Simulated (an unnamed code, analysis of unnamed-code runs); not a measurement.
**MgIn2S4 (Fd-3m), nudged elastic band: V_S hop (3.6 Å) (q = +2)**

How high is the barrier when S changes place in MgIn2S4 (Fd-3m)? The case: V_S hop (3.6 Å), charge +2, in a cell of 112 host atoms with 1 S taken out.

Calculated with the unnamed code; plane-wave PAW DFT, PBEsol; nudged elastic band between two relaxed defect structures at fixed charge in a uniform background.

Most raw output is cut from this account.

## Step 1: The structure

The cell holds 111 atoms: 16 Mg, 32 In and 63 S. Its edges and angles: a = 15.214 Å, b = 15.214 Å, c = 15.214 Å, α = 60.0°, β = 60.0°, γ = 60.0°. It derives from MgIn2S4 (space group Fd-3m). Nearest the centre at fractional (0.559, 0.441, 0.441): S62 at 1.79 Å, In74 at 1.90 Å, In87 at 1.90 Å, S41 at 3.10 Å, S23 at 3.10 Å, In47 at 3.23 Å, In100 at 3.23 Å, S67 at 3.36 Å. The cell carries charge +2.

The cell's shortest repeat is 15.2 Å.

## Step 2: Relaxation of the start point, charge +2

A barrier is counted from a minimum, so both ends are relaxed first. Small random displacements break the symmetry of the ideal sites, so that the defect can distort if it gains by it. The charge of +2 is set by the electron count, and a uniform background keeps the cell neutral.

qp2_c112k1s.start/input.yaml

```yaml
crystal:
  lattice:
    - [0.0, 10.75817517, 10.75817517]
    - [10.75817517, 0.0, 10.75817517]
    - [10.75817517, 10.75817517, 0.0]
  atoms:
    - { symbol: Mg, position: [0.25, 0.25, 0.25] }
    - { symbol: Mg, position: [0.375, 0.375, 0.375] }
[... 4 atom lines left out ...]
    - { symbol: S, position: [0.17653937, 0.44115354, 0.44115354] }
[... 2 atom lines left out ...]
    - { symbol: S, position: [0.44115354, 0.44115354, 0.17653937] }
[... 2 atom lines left out ...]
    - { symbol: S, position: [0.44115354, 0.17653937, 0.44115354] }
    - { symbol: Mg, position: [0.25, 0.25, 0.75] }
    - { symbol: Mg, position: [0.375, 0.375, 0.875] }
[... 6 atom lines left out ...]
    - { symbol: S, position: [0.44846063, 0.18384646, 0.68384646] }
    - { symbol: S, position: [0.44115354, 0.44115354, 0.67653937] }
[... 1 atom line left out ...]
    - { symbol: S, position: [0.18384646, 0.44846063, 0.68384646] }
[... 2 atom lines left out ...]
    - { symbol: Mg, position: [0.25, 0.75, 0.25] }
    - { symbol: Mg, position: [0.375, 0.875, 0.375] }
[... 6 atom lines left out ...]
    - { symbol: S, position: [0.44846063, 0.68384646, 0.18384646] }
[... 3 atom lines left out ...]
    - { symbol: S, position: [0.18384646, 0.68384646, 0.44846063] }
    - { symbol: S, position: [0.44115354, 0.67653937, 0.44115354] }
[... 2 atom lines left out ...]
    - { symbol: In, position: [0.0625, 0.5625, 0.5625] }
[... 2 atom lines left out ...]
    - { symbol: In, position: [0.3125, 0.5625, 0.5625] }
[... 1 atom line left out ...]
    - { symbol: S, position: [0.18384646, 0.68384646, 0.68384646] }
    - { symbol: S, position: [0.44846063, 0.68384646, 0.68384646] }
[... 5 atom lines left out ...]
    - { symbol: Mg, position: [0.75, 0.25, 0.25] }
    - { symbol: Mg, position: [0.875, 0.375, 0.375] }
[... 4 atom lines left out ...]
    - { symbol: S, position: [0.67653937, 0.44115354, 0.44115354] }
    - { symbol: S, position: [0.68384646, 0.18384646, 0.18384646] }
    - { symbol: S, position: [0.94846063, 0.18384646, 0.18384646] }
    - { symbol: S, position: [0.94115354, 0.44115354, 0.17653937] }
    - { symbol: S, position: [0.94115354, 0.44115354, 0.44115354] }
    - { symbol: S, position: [0.68384646, 0.44846063, 0.18384646] }
    - { symbol: S, position: [0.68384646, 0.18384646, 0.44846063] }
    - { symbol: S, position: [0.94115354, 0.17653937, 0.44115354] }
    - { symbol: Mg, position: [0.75, 0.25, 0.75] }
[... 1 atom line left out ...]
    - { symbol: In, position: [0.5625, 0.0625, 0.5625] }
    - { symbol: In, position: [0.5625, 0.0625, 0.8125] }
    - { symbol: In, position: [0.5625, 0.3125, 0.5625] }
    - { symbol: In, position: [0.8125, 0.0625, 0.5625] }
[... 1 atom line left out ...]
    - { symbol: S, position: [0.68384646, 0.18384646, 0.68384646] }
[... 3 atom lines left out ...]
    - { symbol: S, position: [0.68384646, 0.44846063, 0.68384646] }
[... 2 atom lines left out ...]
    - { symbol: Mg, position: [0.75, 0.75, 0.25] }
[... 1 atom line left out ...]
    - { symbol: In, position: [0.5625, 0.5625, 0.0625] }
    - { symbol: In, position: [0.5625, 0.5625, 0.3125] }
    - { symbol: In, position: [0.5625, 0.8125, 0.0625] }
    - { symbol: In, position: [0.8125, 0.5625, 0.0625] }
[... 1 atom line left out ...]
    - { symbol: S, position: [0.68384646, 0.68384646, 0.18384646] }
[... 4 atom lines left out ...]
    - { symbol: S, position: [0.68384646, 0.68384646, 0.44846063] }
[... 3 atom lines left out ...]
    - { symbol: In, position: [0.5625, 0.5625, 0.5625] }
[... 8 atom lines left out ...]
    - { symbol: S, position: [0.68384646, 0.94846063, 0.68384646] }
    - { symbol: S, position: [0.68384646, 0.68384646, 0.94846063] }
    - { symbol: S, position: [0.94115354, 0.67653937, 0.94115354] }
total_charge: 2
basis:
  ecutwfc: 420
  xc_grid: 2
hamiltonian:
  xc: pbesol
kpoints:
  mp_grid: { grid: [1, 1, 1], shift: [0.25, 0.25, 0.25] }
scf:
  occupations: { method: fixed }
  max_iter: 100
output:
  forces: true
relax:
  f_tol: 0.02
  max_steps: 70
  random_displacement: { amplitude: 0.03, seed: 6863 }
```

Started as:

```
$ dft run input.yaml --threads 32 --pin off --max-ram 84787MiB --backend cuda --events-out ev --progress --plain --runs-dir out --max-vram 78GiB
```

Run time: 13 s. Hardware: 1 × NVIDIA GB200 with 32 threads of Arm Neoverse V2, shared host; peak memory 1.6 GiB.

Relaxation path:

```csv
step,energy less that of the first step (eV),largest force component (eV/Å)
1,0.0000,1.6497
2,-1.2052,0.4709
3,-1.4895,0.2939
4,-1.6001,0.1730
5,-1.6478,0.0958
6,-1.6752,0.0563
7,-1.6950,0.0358
8,-1.7123,0.0298
9,-1.7260,0.0313
10,-1.7280,0.0421
11,-1.7311,0.0200
12,-1.7311,0.0200
```

The atoms that moved most (Å, from the sites as typed, ahead of the random displacement):

```csv
atom,dx,dy,dz,length
Mg2,-0.932,-0.932,-0.932,1.614
In74,0.020,0.309,0.019,0.311
In87,0.019,0.020,0.309,0.310
In47,0.309,0.019,0.019,0.310
Mg1,-0.114,-0.114,-0.115,0.198
S77,0.010,0.170,0.010,0.171
S49,0.170,0.009,0.010,0.171
S91,0.010,0.010,0.170,0.171
```

Neighbours of S62 at the end:

```csv
atom,distance (Å)
Mg57,2.532
In87,2.570
In74,2.570
In100,2.641
S23,3.496
S41,3.496
S68,3.711
S67,3.711
```

Numbers from this step:

```yaml
free_energy: -263259.8119 eV
r_m_s_move_of_the_farther_half_of_the_atoms: 0.05332 Å
largest_move_from_the_ideal_geometry_of_this_structure_a_common_shift_of_the_far_atoms_taken_out: 1.618 Å
```

The relaxation gained 1.731 eV and ended with a largest force component of 0.020 eV/Å.

## Step 3: Relaxation of the end point, charge +2

The end point is relaxed in the same cell and settings, so that the two energies compare. Atoms more than 3.2 Å from the middle of the hop start where the first relaxation left them, the nearer ones on or close to their ideal places, with small random displacements.

qp2_c112k1s.end/input.yaml

```yaml
crystal:
  lattice:
    - [0.0, 10.75817517, 10.75817517]
    - [10.75817517, 0.0, 10.75817517]
    - [10.75817517, 10.75817517, 0.0]
  atoms:
    - { symbol: Mg, position: [0.2445466, 0.2446905, 0.24472209] }
    - { symbol: Mg, position: [0.33154088, 0.33170387, 0.33172136] }
[... 20 atom lines left out ...]
    - { symbol: S, position: [0.44115354, 0.44115354, 0.67653937] }
[... 12 atom lines left out ...]
    - { symbol: S, position: [0.45101717, 0.68122334, 0.1874686] }
[... 4 atom lines left out ...]
    - { symbol: S, position: [0.44115354, 0.67653937, 0.44115354] }
[... 5 atom lines left out ...]
    - { symbol: In, position: [0.29976909, 0.57691999, 0.57687659] }
[... 8 atom lines left out ...]
    - { symbol: Mg, position: [0.74756015, 0.25097701, 0.25098527] }
    - { symbol: Mg, position: [0.87453856, 0.3746441, 0.37464071] }
[... 4 atom lines left out ...]
    - { symbol: S, position: [0.441058, 0.441058, 0.441058] }
[... 4 atom lines left out ...]
    - { symbol: S, position: [0.68105209, 0.45118408, 0.18743265] }
    - { symbol: S, position: [0.68106268, 0.1874665, 0.45117954] }
[... 5 atom lines left out ...]
    - { symbol: In, position: [0.5625, 0.3125, 0.5625] }
[... 12 atom lines left out ...]
    - { symbol: In, position: [0.5625, 0.5625, 0.3125] }
[... 12 atom lines left out ...]
    - { symbol: In, position: [0.56323766, 0.5634321, 0.56339984] }
[... 10 atom lines left out ...]
    - { symbol: S, position: [0.94229614, 0.67649434, 0.94249533] }
total_charge: 2
basis:
  ecutwfc: 420
  xc_grid: 2
hamiltonian:
  xc: pbesol
kpoints:
  mp_grid: { grid: [1, 1, 1], shift: [0.25, 0.25, 0.25] }
scf:
  occupations: { method: fixed }
  max_iter: 100
output:
  forces: true
relax:
  f_tol: 0.02
  max_steps: 70
  random_displacement: { amplitude: 0.01, seed: 6863 }
```

It took 18 s on 1 × NVIDIA GB200 with 32 threads; peak memory 1.7 GiB; 64 s of CPU time.

The steps of the relaxation:

```csv
step,energy less that of the first step (eV),largest force component (eV/Å)
1,0.0000,1.5688
2,-1.3175,0.6947
3,-1.6976,0.2736
4,-1.8122,0.1803
5,-1.8761,0.0836
6,-1.9368,0.1391
7,-2.0095,0.2198
8,-2.1073,0.2904
9,-2.2289,0.3365
10,-2.3625,0.2999
11,-2.4615,0.0990
12,-2.5032,0.0588
13,-2.5284,0.0546
14,-2.5310,0.0772
15,-2.5374,0.0137
16,-2.5374,0.0137
```

The atoms that moved most (Å, from the sites as typed, ahead of the random displacement):

```csv
atom,dx,dy,dz,length
Mg57,-0.934,0.946,0.946,1.631
Mg2,0.927,0.942,0.942,1.623
Mg1,0.007,0.229,0.229,0.323
In74,0.026,-0.019,-0.316,0.318
In87,0.026,-0.316,-0.020,0.318
In100,0.293,-0.042,-0.043,0.299
In47,-0.284,-0.040,-0.041,0.290
S36,-0.006,-0.243,-0.013,0.244
```

Neighbours of S62 at the end:

```csv
atom,distance (Å)
Mg2,2.532
In87,2.570
In74,2.570
In47,2.646
S41,3.498
S23,3.498
S68,3.706
S67,3.706
```

Numbers from this step:

* free energy: -263259.8150 eV
* r.m.s. move of the farther half of the atoms: 0.05293 Å
* largest move from the ideal geometry of this structure, a common shift of the far atoms taken out: 1.633 Å

The relaxation gained 2.537 eV and ended with a largest force component of 0.014 eV/Å. The end lies 0.003 eV below the start.

(Continued in part 2 of 2.)

[Logs are printed without paths, hosts, clocks, repeated set-up lines and the standing remarks that a program may print on its own settings, such as how far it seeks lower states.]

[Hosts, paths, dates, database ids (printed as entryN), source tags and the programs' standing remarks are cut or masked in the printed files.]
